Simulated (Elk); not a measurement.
## NiS: what the settings do to the optical spectrum

Aim: to see which settings the spectrum of NiS depends on, and what each costs.

Program: Elk 11.2.3 (patched build). Level of theory: DFT, LDA, all-electron APW+lo, Dirac cores, scalar-relativistic bands, independent-particle optical response without local fields. Results are calculated unless marked as measured.

### Step 1. Set-up

It takes space group P6_3mc (No. 186, hexagonal). Conventional cell: a = 3.446 Å, b = 3.446 Å, c = 5.405 Å, α = 90.00°, β = 90.00°, γ = 120.00°. Ni has 6 S at 2.33 to 2.48 Å nearest. Nearest to S lie 6 Ni at 2.33 to 2.48 Å. Farther neighbours and most contacts between anions are not listed.

### Step 2. Ground state

The self-consistent density comes first; it also tells whether there is a gap, which decides the occupations and the need for a Drude term.

This step: DFT, LDA, all-electron APW+lo, Dirac cores, scalar-relativistic bands, ground state (Elk 11.2.3 (patched build)).

The input, elk.in:

```
tasks
  0
  120

xctype
  3

nempty
  8

lorbcnd
  .true.

rgkmax
  7.0

spinpol
  .true.

reducebf
  0.5

swidth
  0.0018375

maxscl
  100

epsengy
  1e-05

sppath
  './'

avec
  6.511240335033 0.000000000000 0.000000000000
  -3.255620167516 5.638899540284 0.000000000000
  0.000000000000 0.000000000000 10.213969703602

atoms
  2
  'Ni.in'
  2
  0.000000000000 0.000000000000 0.500000000000   0.000 0.000 1.000
  0.000000000000 0.000000000000 0.000000000000   0.000 0.000 1.000
  'S.in'
  2
  0.666666666667 0.333333333333 0.775000000000   0.000 0.000 0.000
  0.333333333333 0.666666666667 0.275000000000   0.000 0.000 0.000

ngridk
  7 7 4
```

Command:

```console
$ OMP_NUM_THREADS=2 elk
```

Numbers of over 12 decimals in the logs are rounded to 6 here.

What it wrote:

```text
┌─────────────────────────┐
│ Elk code version 11.2.3 │
└─────────────────────────┘

All units are atomic (Hartree, Bohr, etc.)

┌─────────────────────────────────────────────────┐
│ Ground-state run starting from atomic densities │
└─────────────────────────────────────────────────┘

Lattice vectors :
   6.511240335       0.000000000       0.000000000
  -3.255620168       5.638899540       0.000000000
   0.000000000       0.000000000       10.21396970

Reciprocal lattice vectors :
  0.9649751789      0.5571286793      -0.000000000
[...]
Moments :
 interstitial                :  -0.4487891417E-07
 muffin-tins
  species : 1 (Ni)
[...]
species : 2 (S)
   atom 1                    :  -0.5347516893E-06
   atom 2                    :  -0.5347516893E-06
 total in muffin-tins        :  -0.6999361921E-04
 total moment                :  -0.7003849812E-04

┌──────────────────────────────┐
│ Self-consistent loop stopped │
└──────────────────────────────┘

Warning : core states of species 1 leak from the muffin-tin :   0.5765054084E-03

Warning : core states of species 2 leak from the muffin-tin :   0.1460160385E-03

Wrote STATE.OUT
[key lines of the parts left out:]
total energy                :     -3832.8423274037
```

The job ended after 3.1 min (2 threads of Intel Xeon Platinum 8488C (Sapphire Rapids), shared host; peak memory 0.16 GiB).

Numbers from this step:

```
total energy           : -3833 Ha
Fermi energy           : 7.270 eV
DOS at the Fermi level : 2.954 states/eV/cell
total moment           : -7.00e-5 μB
```

There are states at the Fermi level within the smearing, so the occupations stay smeared and the carriers get a Drude term.

### Step 3. Independent particles

The spectrum is a sum over vertical transitions between filled and empty bands at the fixed density, so many empty bands are needed.

This step: DFT, LDA, all-electron APW+lo, Dirac cores, scalar-relativistic bands, independent-particle optical response without local fields (Elk 11.2.3 (patched build)).

elk.in: that of step 2 with these lines changed.

```diff
@@ -1,4 +1,10 @@
 tasks
-  0
-  120
+  121
+
+optcomp
+  1 1
+  3 3
+
+intraband
+  .true.
 
@@ -23,9 +29,7 @@
 swidth
-  0.0018375
+  0.0110248
 
-maxscl
-  100
-
-epsengy
-  1e-05
+wplot
+  400 100 0
+  0.0 0.55124
 
@@ -43,4 +47,4 @@
   2
-  0.000000000000 0.000000000000 0.500000000000   0.000 0.000 1.000
-  0.000000000000 0.000000000000 0.000000000000   0.000 0.000 1.000
+  0.000000000000 0.000000000000 0.500000000000   0.000 0.000 0.001
+  0.000000000000 0.000000000000 0.000000000000   0.000 0.000 0.001
   'S.in'
```

Command:

```console
$ OMP_NUM_THREADS=2 elk
```

What it wrote:

```text
┌─────────────────────────────────┐
│ Elk code version 11.2.3 started │
└─────────────────────────────────┘

┌────────────────────┐
│ Current task : 121 │
└────────────────────┘
Info(checkmt): changed muffin-tin radius of species 1 (Ni) from   2.4000 to   2.2727
Info(checkmt): changed muffin-tin radius of species 2 (S) from   2.2000 to   2.0833

Info(findsymcrys): atomic basis shift (lattice) :
   0.000000000       0.000000000      0.5000000000
See GEOMETRY.OUT for new atomic positions

Warning(init1): few empty states an atom for a second variation :    8.000000000
 they are its basis, with spin, DFT+U, afieldc (12 by default), in Hartree-Fock and RDMFT; 30 and more for pressures

Info(dielectric):
 dielectric tensor written to EPSILON_ij.OUT
 optical conductivity written to SIGMA_ij.OUT
 plasma frequency written to PLASMA_ij.OUT
 for components
  i = 1, j = 1
  i = 3, j = 3

┌──────────────────┐
│ Elk code stopped │
└──────────────────┘
```

The job ended after 7.5 s (2 threads; peak memory 0.04 GiB; 15 s of CPU time).

This step gave:

- Drude plasma energy, first axis: 3.835 eV

Sum at mesh points, not converged in k. Im ε against photon energy; read off at these points:

```
photon energy (eV)  E ∥ x  E ∥ z
              0.50    147    112
              1.00   46.9   37.6
              1.50   24.7   15.4
              2.00   14.5   10.2
              2.50   11.2   10.7
              3.00   6.09   7.14
              3.50   4.31   4.14
              4.00   5.15   4.75
              4.50   6.18   6.66
              4.58   6.24   6.73
              5.00   6.79   5.93
              5.14   6.91   5.64
              5.50   6.46   4.22
              6.00   6.20   4.13
              6.50   4.49   3.38
              7.00   4.46   4.21
              7.50   4.89   4.65
              8.00   5.85   6.04
              8.18   5.82   6.29
              8.50   6.33   5.79
              8.59   6.40   5.76
              9.00   5.73   5.01
              9.50   5.28   4.56
             10.00   4.08   4.03
             10.50   4.22   4.32
             11.00   4.22   3.56
             11.50   3.92   3.47
             12.00   2.93   2.98
             12.50   2.37   2.27
             13.00   1.99   2.22
             13.50   1.67   1.82
             14.00   1.65   1.60
             14.50   1.45   1.63
```

The most distinct maxima of the Im ε (E ∥ x) lie at 5.14 and 8.59 eV, the highest at 5.14 eV. 

### Step 4. Broadening, 0.05 eV

In Elk the same width broadens the lines, damps the carriers and smears the Fermi surface, so the Drude weight can move with it.

elk.in: that of step 3 with these lines changed.

```diff
@@ -29,3 +29,3 @@
 swidth
-  0.0110248
+  0.0018375
```

Command:

```console
$ OMP_NUM_THREADS=2 elk
```

What it wrote:

```text
┌─────────────────────────────────┐
│ Elk code version 11.2.3 started │
└─────────────────────────────────┘

┌────────────────────┐
│ Current task : 121 │
└────────────────────┘
Info(checkmt): changed muffin-tin radius of species 1 (Ni) from   2.4000 to   2.2727
Info(checkmt): changed muffin-tin radius of species 2 (S) from   2.2000 to   2.0833

Info(findsymcrys): atomic basis shift (lattice) :
   0.000000000       0.000000000      0.5000000000
See GEOMETRY.OUT for new atomic positions

Warning(init1): few empty states an atom for a second variation :    8.000000000
 they are its basis, with spin, DFT+U, afieldc (12 by default), in Hartree-Fock and RDMFT; 30 and more for pressures

Info(dielectric):
 dielectric tensor written to EPSILON_ij.OUT
 optical conductivity written to SIGMA_ij.OUT
 plasma frequency written to PLASMA_ij.OUT
 for components
  i = 1, j = 1
  i = 3, j = 3

┌──────────────────┐
│ Elk code stopped │
└──────────────────┘
```

Run time: 7.5 s. Hardware: 2 threads; peak memory 0.04 GiB; 15 s of CPU time.

Numbers from this step:

```
Drude plasma energy, first axis : 5.118 eV
```

The Im ε, E ∥ x has structure finer than the step of the table below, so its rows give means over 0.5 eV, whole bins alone (the curve runs from 0.3 to 15.0 eV). Peaks (eV: height): base run 5.14: 6.91, 8.59: 6.40; broadening, 0.05 eV 0.41: 678.

The runs together, line E ∥ x. Table of Im ε, E ∥ x by photon energy; means over each step:

```
photon energy (eV)  base run  broadening, 0.05 eV
               1.0      49.3                 36.6
               1.5      25.4                 22.2
               2.0      14.9                 11.1
               2.5      10.9                 11.7
               3.0      6.22                 3.91
               3.5      4.44                 2.30
               4.0      5.18                 4.73
               4.5      6.13                 6.47
               5.0      6.71                 7.56
               5.5      6.51                 6.40
               6.0      6.08                 7.12
               6.5      4.60                 3.57
               7.0      4.45                 4.27
               7.5      4.99                 4.57
               8.0      5.83                 6.47
               8.5      6.19                 7.11
               9.0      5.81                 5.69
               9.5      5.25                 5.95
              10.0      4.18                 3.59
              10.5      4.18                 4.27
              11.0      4.17                 4.42
              11.5      3.84                 4.29
              12.0      2.97                 2.82
              12.5      2.36                 2.22
              13.0      1.97                 1.86
              13.5      1.70                 1.47
              14.0      1.63                 1.66
              14.5      1.45                 1.40
```

The Drude plasma energy along the first axis goes from 3.84 to 5.12 eV, at about the same cost with the bands' step included (this step alone took 7.5 s, against 7.5 s).

### Step 5. A changed input

In this try the input is made faulty on purpose, to show what that does.

elk.in: that of step 4 with these lines changed.

```diff
@@ -29,3 +29,3 @@
 swidth
-  0.0018375
+  0.0734986
```

Command:

```console
$ OMP_NUM_THREADS=2 elk
```

What it wrote:

```text
┌─────────────────────────────────┐
│ Elk code version 11.2.3 started │
└─────────────────────────────────┘

┌────────────────────┐
│ Current task : 121 │
└────────────────────┘
Info(checkmt): changed muffin-tin radius of species 1 (Ni) from   2.4000 to   2.2727
Info(checkmt): changed muffin-tin radius of species 2 (S) from   2.2000 to   2.0833

Info(findsymcrys): atomic basis shift (lattice) :
   0.000000000       0.000000000      0.5000000000
See GEOMETRY.OUT for new atomic positions

Warning(init1): few empty states an atom for a second variation :    8.000000000
 they are its basis, with spin, DFT+U, afieldc (12 by default), in Hartree-Fock and RDMFT; 30 and more for pressures

Info(dielectric):
 dielectric tensor written to EPSILON_ij.OUT
 optical conductivity written to SIGMA_ij.OUT
 plasma frequency written to PLASMA_ij.OUT
 for components
  i = 1, j = 1
  i = 3, j = 3

┌──────────────────┐
│ Elk code stopped │
└──────────────────┘
```

Wall time 7.5 s (2 threads); peak memory 0.04 GiB.

The run finished. A setting was moved off its sound value on purpose, so it serves as a test and not as the result.

The fault put into the input: a broadening of electronvolts.

The base run's input doesn't have this fault.

The Drude plasma energy along the first axis goes from 3.84 to 3.56 eV, at about the same cost with the bands' step included (this step alone took 7.5 s, against 7.5 s). The lines are 2 eV wide here and 0.3 eV there, which moves peaks by itself.

The runs together, line E ∥ x. Im ε, E ∥ x against photon energy; read off at these points:

```
photon energy (eV)  sound run  this run
              0.50        147      17.6
              1.00       46.9      14.2
              1.50       24.7      12.7
              2.00       14.5      11.1
              2.50       11.2      9.46
              3.00       6.09      8.08
              3.50       4.31      7.05
              4.00       5.15      6.34
              4.50       6.18      5.89
              5.00       6.79      5.57
              5.14       6.91      5.49
              5.50       6.46      5.31
              6.00       6.20      5.08
              6.50       4.49      4.87
              7.00       4.46      4.72
              7.50       4.89      4.61
              8.00       5.85      4.52
              8.50       6.33      4.42
              8.59       6.40      4.39
              9.00       5.73      4.26
              9.50       5.28      4.07
             10.00       4.08      3.84
             10.50       4.22      3.59
             11.00       4.22      3.34
             11.50       3.92      3.08
             12.00       2.93      2.80
             12.50       2.37      2.53
             13.00       1.99      2.28
             13.50       1.67      2.05
             14.00       1.65      1.85
             14.50       1.45      1.68
```

### Step 6. Outcome

| Item | Value |
| --- | --- |
| Drude plasma energy, first axis | 3.84 eV |

In words: The Drude plasma energy along the first axis moves in “broadening, 0.05 eV” (+33 %). Along x the bare Drude plasma energy is 3.8 eV; Re ε first rises through zero at 3.56 eV. Im ε is 4.3 there, so the loss peak at that energy is weak. The carriers' damping of 0.3 eV is typed, not computed; at 0.8 eV the carriers give 11 % of Im ε along the first axis; the rest comes from the sum over bands, which at low energy also holds close bands and the noise of the mesh. The magnetic state comes from one start and need not be the lowest. In the base run the sum runs over mesh points 0.30 Å⁻¹ apart with no interpolation, so peaks are partly noise of the mesh, and the Drude plasma energy, a sum over the Fermi surface, isn't converged. Besides steps told in other documents, this task had 1 run with a known fault of program or setting; those not told in a step above aren't shown.

[Machine, clock and banner lines and Python warnings are left out of the logs.]

[Logs are printed without paths, hosts, clocks, repeated set-up lines and the standing remarks that a program may print on its own settings, such as how far it seeks lower states.]

[Hosts, paths, dates, database ids (printed as entryN), source tags and the programs' standing remarks are cut or masked in the printed files.]
